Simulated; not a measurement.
# MnS (Fm-3m): from the cell to its phonons, part 2 of 2

How does MnS (Fm-3m) vibrate, and is this structure a minimum?

DFT PBEsol, scalar-relativistic, plane waves, PAW; PAW set soft_1.

So far. Step 3 (A magnetic order at the starting cell, 4 atoms): At this level the gap is 0.76 eV on the k-mesh of the self-consistent run, which can miss the band edges. The cell carries a net spin moment of 0.00 μB and an absolute one of 8.87 μB, so the moments cancel. Step 5 (The orders compared): The start carried on is the antiferromagnetic, q = (0.5, 0.5, 0.5) one. The relaxed cell has a = 3.572, c = 8.649 Å (conventional setting).

The database entry behind the starting cell differs from later determinations by our own check (an axis about 0.2 % short against later determinations), so it need not match the best structure at ambient conditions.

**8. Tight relaxation**

Phonons need a cell at rest on their own settings, so the relaxation is repeated with tight tolerances on forces and stress, using the mesh and the filling of the phonon run that follows.

input.yaml

```yaml
crystal:
  lattice:
    - [2.525969116, 0.0, -2.525969116]
    - [2.525969116, -2.525969116, 0.0]
    - [-2.4869080915, -2.4869080915, -5.0128772075]
  atoms:
    - { symbol: Mn, position: [0.0, 0.5, 0.5], spin: -4.35 }
    - { symbol: Mn, position: [0.0, 0.0, 0.0], spin: 4.35 }
    - { symbol: S, position: [0.4999997441, 0.2500001279, 0.7500003838] }
    - { symbol: S, position: [0.5000002559, 0.7499998721, 0.2499996162] }
kpoints:
  mp_grid: { grid: [12, 12, 12] }
hamiltonian:
  xc: pbesol
  pseudopotentials: { kind: paw, paw: { folder: soft_1 }, xc_functional: pbe }
scf:
  occupations: { method: gaussian, width: 0.02 }
output:
  forces: true
  stress: true
  eigenvalues: true
  populations: true
magnetization:
  spin_polarized: true
relax:
  adjacent_minimum: "off"
  f_tol: 0.001
  max_steps: 60
  cell: { stress_tol: 0.01 }
```

Started as:

```sh
dft run input.yaml --threads 4 --pin off --max-ram 10240MiB --backend cpu --events-out ev --progress --plain --runs-dir out
```

Numbers of over 12 decimals in the logs are rounded to 6 here.

Output:

```text
[...]
Crystal: 4 atoms, lattice volume = 63.720 Å³
Basis set: ecut = 420 eV, 1225 PW (Γ), exchange–correlation on 48×48×90 points (8 copies of the dense FFT grid, shifted against one another)
Bands: 31, of which v1, the nominal top of the filled ones, is band 21 counted from 1 (20 counted from 0)
Symmetry: 12 space group operations
[...]
- { symbol: Mn, position: [0, 0, 0] }
    - { symbol: S, position: [0.500000, 0.250000, 0.750000] }
    - { symbol: S, position: [0.500000, 0.750000, 0.250000] }
--- Löwdin populations: 4 sites ---
  site symbol       q [e]    m [muB]
     0     Mn     14.0695    -4.2364
     1     Mn     14.0695     4.2364
     2      S      6.7706     0.0000
     3      S      6.7706     0.0000
  spilling = 0.007611 (of n_electrons = 42.000000)
[key lines of the parts left out:]
SCF converged after 5 iterations
Magnetization: 0.0000 μB (21.0000 up, 21.0000 down)
Free energy (F): -9509.219467 eV
Fermi energy:    11.733446 eV
P = ⅓ Tr σ = 0.0040 GPa (0.040 kbar)
```

Elapsed: 33 s, on 4 threads of Arm Neoverse V1, shared host; peak memory 0.8 GiB.

Little changed from the start: no atom moved by 0.005 Å and no cell edge by 0.1 %.

Numbers from this step:

| Property | Result |
| --- | --- |
| site moments | -3.955, 3.955, 2.67e-8, 2.67e-8 μB |
| pressure | 0.003967 GPa |
| gap on the k-mesh | 0.3420 eV |
| gap by spin | 0.3420, 0.3420 eV |
| direct gap on mesh | 0.7692 eV |

The largest force component left is 0.0011 meV/Å and the pressure is 0.004 GPa, within the tolerances set. The cell now holds 15.93 Å³/atom. Within 0.01 Å the structure now has space group R-3m, not the Fm-3m of the start.

**9. Zone-centre response**

The zone centre is the only wavevector solved here; it holds the modes that light can see, as far as symmetry allows. The response to a homogeneous field gives the Born charges and the dielectric tensor.

input.yaml, the sections that differ from step 8:

```yaml
crystal:
  lattice:
    - [2.5261093734, 0.0, -2.5261093734]
    - [2.5261093734, -2.5261093734, 0.0]
    - [-2.4867741972, -2.4867741972, -5.0128835706]
  atoms:
    - { symbol: Mn, position: [0.0, 0.5, 0.5], spin: -4.35 }
    - { symbol: Mn, position: [0.0, 0.0, 0.0], spin: 4.35 }
    - { symbol: S, position: [0.499999977, 0.2500000115, 0.7500000345] }
    - { symbol: S, position: [0.500000023, 0.7499999885, 0.2499999655] }
output:
  eigenvalues: true
  populations: true
phonons:
  method: dfpt
  dielectric: true
  rigid_motions: translations
# kpoints, hamiltonian, scf, magnetization: as in step 8
# relax: removed
```

Output:

```text
Warning: crystal.symmetry: narrowed to the stabiliser of the run's FFT grids — unitary ops 12 → 4. A phonons.method: dfpt run fills in the rows of the dynamical matrix that it does not solve by its symmetry operations, which is exact only for operations that map its FFT grids onto themselves: filled in by any other, the frequencies could depend on the order in which like atoms are typed, or, by more than the grids' own error, on where the crystal sits among the grids' points. Excluded: 8 operations. The run can therefore solve more perturbations, solve them on more k-points, or both, and cost more. [rest of the remark cut]
[...]
Crystal: 4 atoms, lattice volume = 63.726 Å³
Basis set: ecut = 420 eV, 1225 PW (Γ), exchange–correlation on 48×48×90 points (8 copies of the dense FFT grid, shifted against one another)
Bands: 31, of which v1, the nominal top of the filled ones, is band 21 counted from 1 (20 counted from 0)
Symmetry: 12 space group operations
[...]
k-points: 189 of 1728
[...]
Starting moments: Σ|m| = 8.7 μB on 2 of 4 sites
[...]
SCF 1 converged in 10 iterations: F = -9509.219467 eV  dr2 = 2.48e-8
[...]
a single point of the input's cell can leave the moments in the input for a lower state (scf.lower_state_search): this run first made a single point of its cell. This run's own SCFs start from the density of the state that the single point found, with the moments in the input. The single point stayed on the moments in the input.
k-points: 868 of 1728 (irreducible under 1 space group operation, time reversal used)
[...]
Stability of the state it starts from, as read at its close in the collinear treatment: not read negative (Ritz values of 1 − χ₀K, real part plus size of imaginary part, from 0.87 to 1.0, by its mixing steps under the symmetry group of the SCF that read it); its run was given moments
[...]
SCF iter   5: F=-9509.219467 eV  HF=-9509.219467 eV  |F-HF|=3.82e-11  |Δ(HF+E_count)|=  1.82e-11  Δρ=1.23e-7 (↑1.01e-7 ↓1.23e-7)  dr2=4.67e-11  dr2_m=9.49e-13  M=0.000 μB ∫|m|=8.537 μB  ethr=1.00e-12  ⟨swp⟩=5.0  Hψ=219080  notcnv=0
SCF 2 converged in 5 iterations: F = -9509.219467 eV  dr2 = 4.67e-11
NSCF: frozen V_eff on 6 k-points
[...]
DFPT response loops at Γ: preconditioner auto → Resta (q_TF=auto, 2.545 Å⁻¹)  ε∞=13.2 (no band partly filled); β = 1.00, the filter's whole step (`scf.mixing.beta` (0.30) is not read by the response loops at its default; to damp them type it under 1.00, their step now; it binds the ground state too); Broyden in place of MSR1
the response loops of the zone centre start from zero, take more passes and end by a threshold: the memory limit or budget leaves too little room for the subspace of the ground state's own states beside the solves, or none could be made (phonons.method)
── the response to a field inside a basis, on 14×14×12 k-points: an SCF that follows is theirs, and a resumed run solves both again ──
[...]
Bands: 22, of which v1, the nominal top of the filled ones, is band 21 counted from 1 (20 counted from 0)
k-points: 864
[...]
Eigensolver: Dense (1728 Hₖ)
[...]
SCF iter   1: F=—  HF=-9509.212172 eV  |F-HF|=—  |Δ(HF+E_count)|=         —  Δρ=9.34e-5 (↑9.34e-5 ↓9.34e-5)  dr2=4.54e-6  dr2_m=5.57e-7  M=0.000 μB ∫|m|=8.537 μB  β_m=0.30  ethr=1.00e-1
[...]
SCF iter   4: F=-9509.212179 eV  HF=-9509.212179 eV  |F-HF|=4.64e-8  |Δ(HF+E_count)|=   6.61e-7  Δρ=6.15e-6 (↑6.07e-6 ↓6.15e-6)  dr2=3.92e-8  dr2_m=5.82e-9  M=0.000 μB ∫|m|=8.537 μB  ethr=3.75e-9
SCF 1 converged in 4 iterations: F = -9509.212179 eV  dr2 = 3.92e-8
[...]
WARN: field response: inside a basis, on 12×12×12 points, memory doesn't hold the 14×14×12 that were asked: take ε∞, Z* and everything formed from them with what they may err, as stated (eps_inf_uncertainty, zstar_uncertainty_e), and compare with field_mesh: kpoints on a denser kpoints.mp_grid
WARN: field response: ε∞ stands inside a basis, on 12×12×12 points; the force constants stand on the 12×12×12 k-mesh, whose period is 11.95 times the interband length at k = (0.0000, 0.0000, -0.5000) (spin ↓), direct gap 0.769 eV, under 14: take them and everything formed from them as unconverged, and compare with a denser kpoints.mp_grid
SCF converged after 5 iterations
Magnetization: 0.0000 μB (21.0000 up, 21.0000 down)
Absolute magnetization: 8.5422 μB (∫|ρ↑−ρ↓|, with the PAW one-centre terms)
[...]
Per-site moments (μB) at R_I (Å): [(-3.954983, 1.037980), (3.954982, 1.037979), (2.22005104874168e-7, 1.037979), (2.2200510467642266e-7, 1.037979)]
Free energy (F): -9509.219467 eV
[...]
Internal energy: -9509.219467 eV  (E = F + TS)
E sigma→0 (E₀):  -9509.219467 eV
Fermi energy:    11.733445 eV
[...]
--- Band table (eV; the first three rows and the last of 1736) ---
  k-point 0 ↑: bands = [... 17 lower, 9.8973, 10.0105, 10.0578, 10.0578, 12.4536, 12.4536, 12.6329, 14.3901, ... 6 higher]
  k-point 1 ↑: bands = [... 17 lower, 9.6270, 9.9033, 10.3378, 10.3378, 12.4464, 12.4464, 12.6205, 14.3429, ... 6 higher]
  k-point 2 ↑: bands = [... 17 lower, 9.3118, 9.6690, 10.6807, 10.6807, 12.4263, 12.4263, 12.5799, 14.2169, ... 6 higher]
  k-point 867 ↓: bands = [... 17 lower, 9.1415, 9.3342, 10.4261, 11.0517, 12.0488, 13.1225, 13.2414, 13.4117, ... 6 higher]
--- Phonons (Γ-DFPT): 6 representative perturbations + reference, on 868 of 1728 k-points (Σ response iterations 48) ---
  ASR residual: 2.646e-4 → 0.000e0 eV/Å²; symmetrization residual: 1.062e-5 eV/Å²
  The last average, over the group as it would stand without the narrowing to the FFT grids, took up to 3.168e-8 eV/Å² of the zone centre's force constants
  ASR residual per site (eV/Å²): 1.38e-4 2.65e-4 4.18e-5 4.18e-5
  Γ frequencies (cm⁻¹): 0.00 0.00 0.00 94.98 94.98 126.87 126.87 156.36 156.36 159.08 231.50 294.18
  ε∞ (high-frequency dielectric tensor):
       17.012480    -0.732914    -0.732914
       -0.732914    17.012480    -0.732914
       -0.732914    -0.732914    17.012480
  ε⁰ (static dielectric tensor: ions relaxed, cell fixed):
       50.689583   -14.460144   -14.460144
      -14.460144    50.689583   -14.460144
      -14.460144   -14.460144    50.689583
  ε⁰ − ε∞ (ionic part):
       33.677103   -13.727230   -13.727230
      -13.727230    33.677103   -13.727230
      -13.727230   -13.727230    33.677103
  softest optical mode at Γ: 94.98 cm⁻¹; the repairs (sum rule, projections) moved no ω² at Γ by more than (1.55 cm⁻¹)²
  Born effective charges Z* (e; rows j = field, columns β = displacement):
    site 0:
         2.80549   -0.35727   -0.35727
        -0.35727    2.80549   -0.35727
        -0.35727   -0.35727    2.80549
    site 1:
         2.80545   -0.35727   -0.35727
        -0.35727    2.80545   -0.35727
        -0.35727   -0.35727    2.80545
    site 2:
        -2.80547    0.35727    0.35727
         0.35727   -2.80547    0.35727
         0.35727    0.35727   -2.80547
    site 3:
        -2.80547    0.35727    0.35727
         0.35727   -2.80547    0.35727
         0.35727    0.35727   -2.80547
  Z* charge neutrality: 5.764e-3 e pre-enforcement
  solved inside a basis spanned on kpoints, on 12×12×12 k-points transformed towards the longest dipole, which do not settle them: ε∞ is read to err by 3.5e-1, Z* by 6.3e-2 e (field_mesh: kpoints solves on kpoints); Z* is corrected for what the basis lacks
  optical modes at Γ without the LO–TO term, one row a degenerate level:
      ω (cm⁻¹)  modes    IR ((D/Å)²/amu)
         94.98      2             0.0000
        126.87      2            45.5955
        156.36      2             0.0000
        159.08      1             0.0000
        231.50      1             9.9642
        294.18      1             0.0000
  optical modes at Γ + LO–TO along q̂ = [1.0000, 0.0000, 0.0000]:
      ω (cm⁻¹)  modes    IR ((D/Å)²/amu)
         94.98      1             0.0000
         94.98      1             0.0000
        126.87      1            22.7978
        156.36      2             0.0000
        159.08      1             0.0000
        193.39      1            19.2758
        262.15      1            13.4862
        294.18      1             0.0000
  optical modes at Γ + LO–TO along q̂ = [0.0000, 1.0000, 0.0000]:
      ω (cm⁻¹)  modes    IR ((D/Å)²/amu)
         94.98      1             0.0000
         94.98      1             0.0000
        126.87      1            22.7978
        156.36      2             0.0000
        159.08      1             0.0000
        193.39      1            19.2758
        262.15      1            13.4862
        294.18      1             0.0000
  optical modes at Γ + LO–TO along q̂ = [0.0000, 0.0000, 1.0000]:
      ω (cm⁻¹)  modes    IR ((D/Å)²/amu)
         94.98      1             0.0000
         94.98      1             0.0000
        126.87      1            22.7978
        156.36      2             0.0000
        159.08      1             0.0000
        193.39      1            19.2758
        262.15      1            13.4862
        294.18      1             0.0000
--- Löwdin populations: 4 sites ---
  site symbol       q [e]    m [muB]
     0     Mn     14.0695    -4.2364
     1     Mn     14.0695     4.2364
     2      S      6.7706     0.0000
     3      S      6.7706     0.0000
  spilling = 0.007611 (of n_electrons = 42.000000)
```

It took 25 min on 4 threads; peak memory 8.5 GiB; 1.7 h of CPU time.

Reading the cycles: dr2 is the Hartree energy of the density residual (eV), the measure of convergence; HF is the Harris–Foulkes estimate of the energy, which meets the free energy F at convergence.

This step gave:

- site moments: -3.955, 3.955, 2.22e-7, 2.22e-7 μB
- sum-rule residual before enforcement: 2.65e-4 eV/Å²
- miss of the charge sum rule: 0.005764 e
- estimated error of the dielectric tensor: 0.3496
- estimated error of the Born charges: 0.06283 e
- highest optical mode at the zone centre (no LO-TO term): 294.2 cm⁻¹
- lowest optical zone-centre mode: 94.98 cm⁻¹
- mean high-frequency dielectric constant: 17.01
- largest Born charge (third of the trace): 2.805 e
- mean static dielectric constant: 50.69
- top of the zone-centre spectrum with the field: 294.2 cm⁻¹

Without the LO-TO term. Patterns of degenerate modes are one choice out of their space. Modes at Γ, with each element's share of the kinetic energy:

| mode | frequency (cm⁻¹) | Mn % | S % |
| --- | --- | --- | --- |
| 1 | 0.0 | 63 | 37 |
| 2 | 0.0 | 63 | 37 |
| 3 | 0.0 | 63 | 37 |
| 4 | 95.0 | 100 | 0 |
| 5 | 95.0 | 100 | 0 |
| 6 | 126.9 | 37 | 63 |
| 7 | 126.9 | 37 | 63 |
| 8 | 156.4 | 0 | 100 |
| 9 | 156.4 | 0 | 100 |
| 10 | 159.1 | 100 | 0 |
| 11 | 231.5 | 37 | 63 |
| 12 | 294.2 | 0 | 100 |

Displacements in mode 4 (95.0 cm⁻¹), the largest set to 1:
```
Mn1 -0.34  1.00 -0.66
Mn2  0.34 -1.00  0.66
S3   0.00  0.00  0.00
S4   0.00  0.00  0.00
```

Displacements in mode 6 (126.9 cm⁻¹), the largest set to 1:
```
Mn1  0.04 -0.58  0.54
Mn2  0.04 -0.58  0.54
S3  -0.07  1.00 -0.93
S4  -0.07  1.00 -0.93
```

High-frequency dielectric tensor, which the program warns is not settled by the k meshes in reach. Tensor:

|  | x | y | z |
| --- | --- | --- | --- |
| x | 17.01 | -0.733 | -0.733 |
| y | -0.733 | 17.01 | -0.733 |
| z | -0.733 | -0.733 | 17.01 |

Static dielectric tensor, which the program warns is not settled by the k meshes in reach. Tensor:

|  | x | y | z |
| --- | --- | --- | --- |
| x | 50.69 | -14.46 | -14.46 |
| y | -14.46 | 50.69 | -14.46 |
| z | -14.46 | -14.46 | 50.69 |

Optical modes at the zone centre, without and with the macroscopic field of the longitudinal modes; each column is sorted by frequency, so a row need not hold one and the same mode. Modes with and without the field, by row:

| rank among optical modes | no field (cm⁻¹) | q along (1, 0, 0) (cm⁻¹) |
| --- | --- | --- |
| 1 | 95 | 95 |
| 2 | 95 | 95 |
| 3 | 126.9 | 126.9 |
| 4 | 126.9 | 156.4 |
| 5 | 156.4 | 156.4 |
| 6 | 156.4 | 159.1 |
| 7 | 159.1 | 193.4 |
| 8 | 231.5 | 262.1 |
| 9 | 294.2 | 294.2 |

Born charge (rows field, columns displacement) (e), principal values of the symmetric part by kind of site:

| atom | atoms with these values | low | middle | high | mean |
| --- | --- | --- | --- | --- | --- |
| Mn1 | 2 | 2.09 | 3.16 | 3.16 | 2.81 |
| S3 | 2 | -3.16 | -3.16 | -2.09 | -2.81 |

In full for Mn1:

```
 2.81 -0.36 -0.36
-0.36  2.81 -0.36
-0.36 -0.36  2.81
```

Transverse modes. Infrared lines, with heights relative to the strongest:

| position (cm⁻¹) | relative intensity |
| --- | --- |
| 95 | 0.0 |
| 127 | 100 |
| 156 | 0.0 |
| 159 | 0.0 |
| 232 | 22 |
| 294 | 0.0 |

Before it was imposed, the acoustic sum rule was missed by 2.6e-4 eV/Å² and the charge sum rule by 0.0058 e. Small misses are needed for a sound result but don't prove that mesh and cutoff are converged. The lowest optical mode is real, 95.0 cm⁻¹.

The log warns of the k mesh: “the force constants stand on the 12×12×12 k-mesh, whose period is 11.95 times the interband length at k = (0.0000, 0.0000, -0.5000) (spin ↓), direct gap 0.769 eV, under 14: take them and everything formed from them as unconverged”.

**10. Isotope substitution**

An isotope changes the mass and not the force constants, so no new electronic calculation is needed; the shifts show which modes move this element.

The same force constants with the mass of S changed from 32.060 to 33.968 u (phonopy, no LO-TO term). Both lists are sorted by frequency; levels can cross, so a row need not hold one and the same mode. Modes under 3 cm⁻¹ are left out. Isotope shifts, by row:

| q | rank | natural mass (cm⁻¹) | changed mass (cm⁻¹) |
| --- | --- | --- | --- |
| 0 0 0 | 4 | 94.98 | 94.98 |
| 0 0 0 | 5 | 94.98 | 94.98 |
| 0 0 0 | 6 | 126.9 | 124.6 |
| 0 0 0 | 7 | 126.9 | 124.6 |
| 0 0 0 | 8 | 156.4 | 151.9 |
| 0 0 0 | 9 | 156.4 | 151.9 |
| 0 0 0 | 10 | 159.1 | 159.1 |
| 0 0 0 | 11 | 231.5 | 227.4 |
| 0 0 0 | 12 | 294.2 | 285.8 |

A mode of this element alone would shift by -2.85 %. The highest zone-centre frequency without the field goes from 294.2 to 285.8 cm⁻¹ (-2.8 %). The product of the frequency ratios over all optical modes at Γ is 0.869; the product rule, (m/m′)^(3k/2) (M′/M)^(3/2) with k = 2 such atoms and M the mass of the cell, gives 0.869.

**11. What came out**

| Item | Value |
| --- | --- |
| space group after relaxation (within 0.01 Å) | R-3m |
| volume per atom | 15.9 Å³ |
| gap on the k-mesh | 0.342 eV |
| highest optical mode at the zone centre (no LO-TO term) | 294 cm⁻¹ |
| top of the zone-centre spectrum with the field | 294 cm⁻¹ |
| lowest optical zone-centre mode | 95.0 cm⁻¹ |
| mean high-frequency dielectric constant | 17.0 |
| mean static dielectric constant | 50.7 |
| largest Born charge (third of the trace) | 2.81 e |
| imaginary modes at Γ (the only wavevector solved) | none |
| net magnetic moment of the cell as run | 0 μB |

What this shows: No mode at the zone centre of the cell as run is imaginary. Without the field, the optical modes at Γ span 95 to 294 cm⁻¹. No dispersion was computed. The highest mode in this list at Γ, 294.2 cm⁻¹, is mostly motion of S (100 % of the kinetic energy). The macroscopic field leaves the top of the zone-centre spectrum where it is. Lattice motion raises the mean dielectric constant from 17.01 to 50.69. The strongest infrared line is at 127 cm⁻¹. With the field response the log warns that the k mesh is coarse for the force constants too, so the frequencies may not be converged. The magnetic order is imposed (antiferromagnetic, q = (0.5, 0.5, 0.5), in the reciprocal basis of the primitive cell) and the runs use its cell of 4 atoms, a multiple of the chemical cell, so that Γ here also holds zone-boundary modes of the chemical cell; it can lower the symmetry of the database entry. The magnetic state is the one that the run reached from its starting moments; a lower one was not ruled out. In this run the field response is not settled by the k meshes in reach, so its dielectric tensor, Born charges and longitudinal modes are rough. The PAW files were made for PBE and serve the other functionals too. These are harmonic frequencies at zero temperature: anharmonic shifts, linewidths and thermal expansion are left out.

[Logs are printed without paths, hosts, clocks, repeated set-up lines and the standing remarks that a program may print on its own settings, such as how far it seeks lower states.]

[Hosts, paths, dates, database ids (printed as entryN), source tags and the programs' standing remarks are cut or masked in the printed files.]
